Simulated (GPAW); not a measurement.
# Calculated records

**Bands by layer and vacuum level of the (111) face of fcc Ag (6-atom slab)**

The cell holds 6 atoms: 6 Ag. Cell: a = 2.889 Å, b = 2.889 Å, c = 24.794 Å, α = 90.0°, β = 90.0°, γ = 60.0°. It derives from Ag. How the cell was made: stoichiometric; both faces alike.; then relaxed. Regions: L1, 1 atom (1 Ag); L2, 1 atom (1 Ag); L3, 1 atom (1 Ag); mid, 1 atom (1 Ag); rest, 2 atoms (2 Ag). Vacuum lies along c.

```xyz
6
Lattice="2.8889 0.0000 0.0000 1.4444 2.5018 0.0000 0.0000 0.0000 24.7938" Properties=species:S:1:pos:R:3
Ag    0.0000    0.0000   18.1591
Ag    1.4445    0.8340   15.8673
Ag    2.8889    1.6679   13.5763
Ag    0.0000    0.0000   11.2175
Ag    1.4445    0.8340    8.9263
Ag    2.8888    1.6679    6.6344
```

- method: DFT, PBEsol, PAW datasets of GPAW, plane waves, scalar-relativistic
- program: GPAW 26.7.0
- settings of one run: cutoff 420 eV, 18×18×1 k-mesh, Fermi-Dirac occupations, smearing width 0.05 eV, gpaw pw, DOS method Gaussian, spectral half width 0.15 eV, supercell matrix ([1, 0, 0], [0, 1, 0], [0, 0, 1]), weights of the smooth orbitals' Fourier coefficients, renormalised
- cost: 3 runs, 54 min in all on 8 MPI ranks of Arm Neoverse V1, shared host (the runs of this entry)
- notes: Papers on this face give 4.48 to 4.72 eV, so a single measurement carries that much doubt. Spin–orbit coupling is left out, which matters for the heavy atoms here.
- work function: 4.59 eV
- states held at the top: -2.60 eV at M (50 % on each face)

The Fermi level of the (111) face of fcc Ag (6-atom slab) lies 4.59 eV below the vacuum. 1 level of weight over 0.3 between −3.0 and 3.0 eV at the labelled points keeps to the outer layers (over 36 % in the top region, under 6 % in the middle), as surface states do (in so thin a slab a quantum-well level with a node in the middle can look the same); it lies at -2.60 eV (M).

[Logs are printed without paths, hosts, clocks, repeated set-up lines and the standing remarks that a program may print on its own settings, such as how far it seeks lower states.]

[Hosts, paths, dates, database ids (printed as entryN), source tags and the programs' standing remarks are cut or masked in the printed files.]

[Maps of the electrostatic potential energy from the unnamed code leave out the sawtooth potential of an applied field or a dipole correction, so their vacuum need not be flat; work functions include it.]
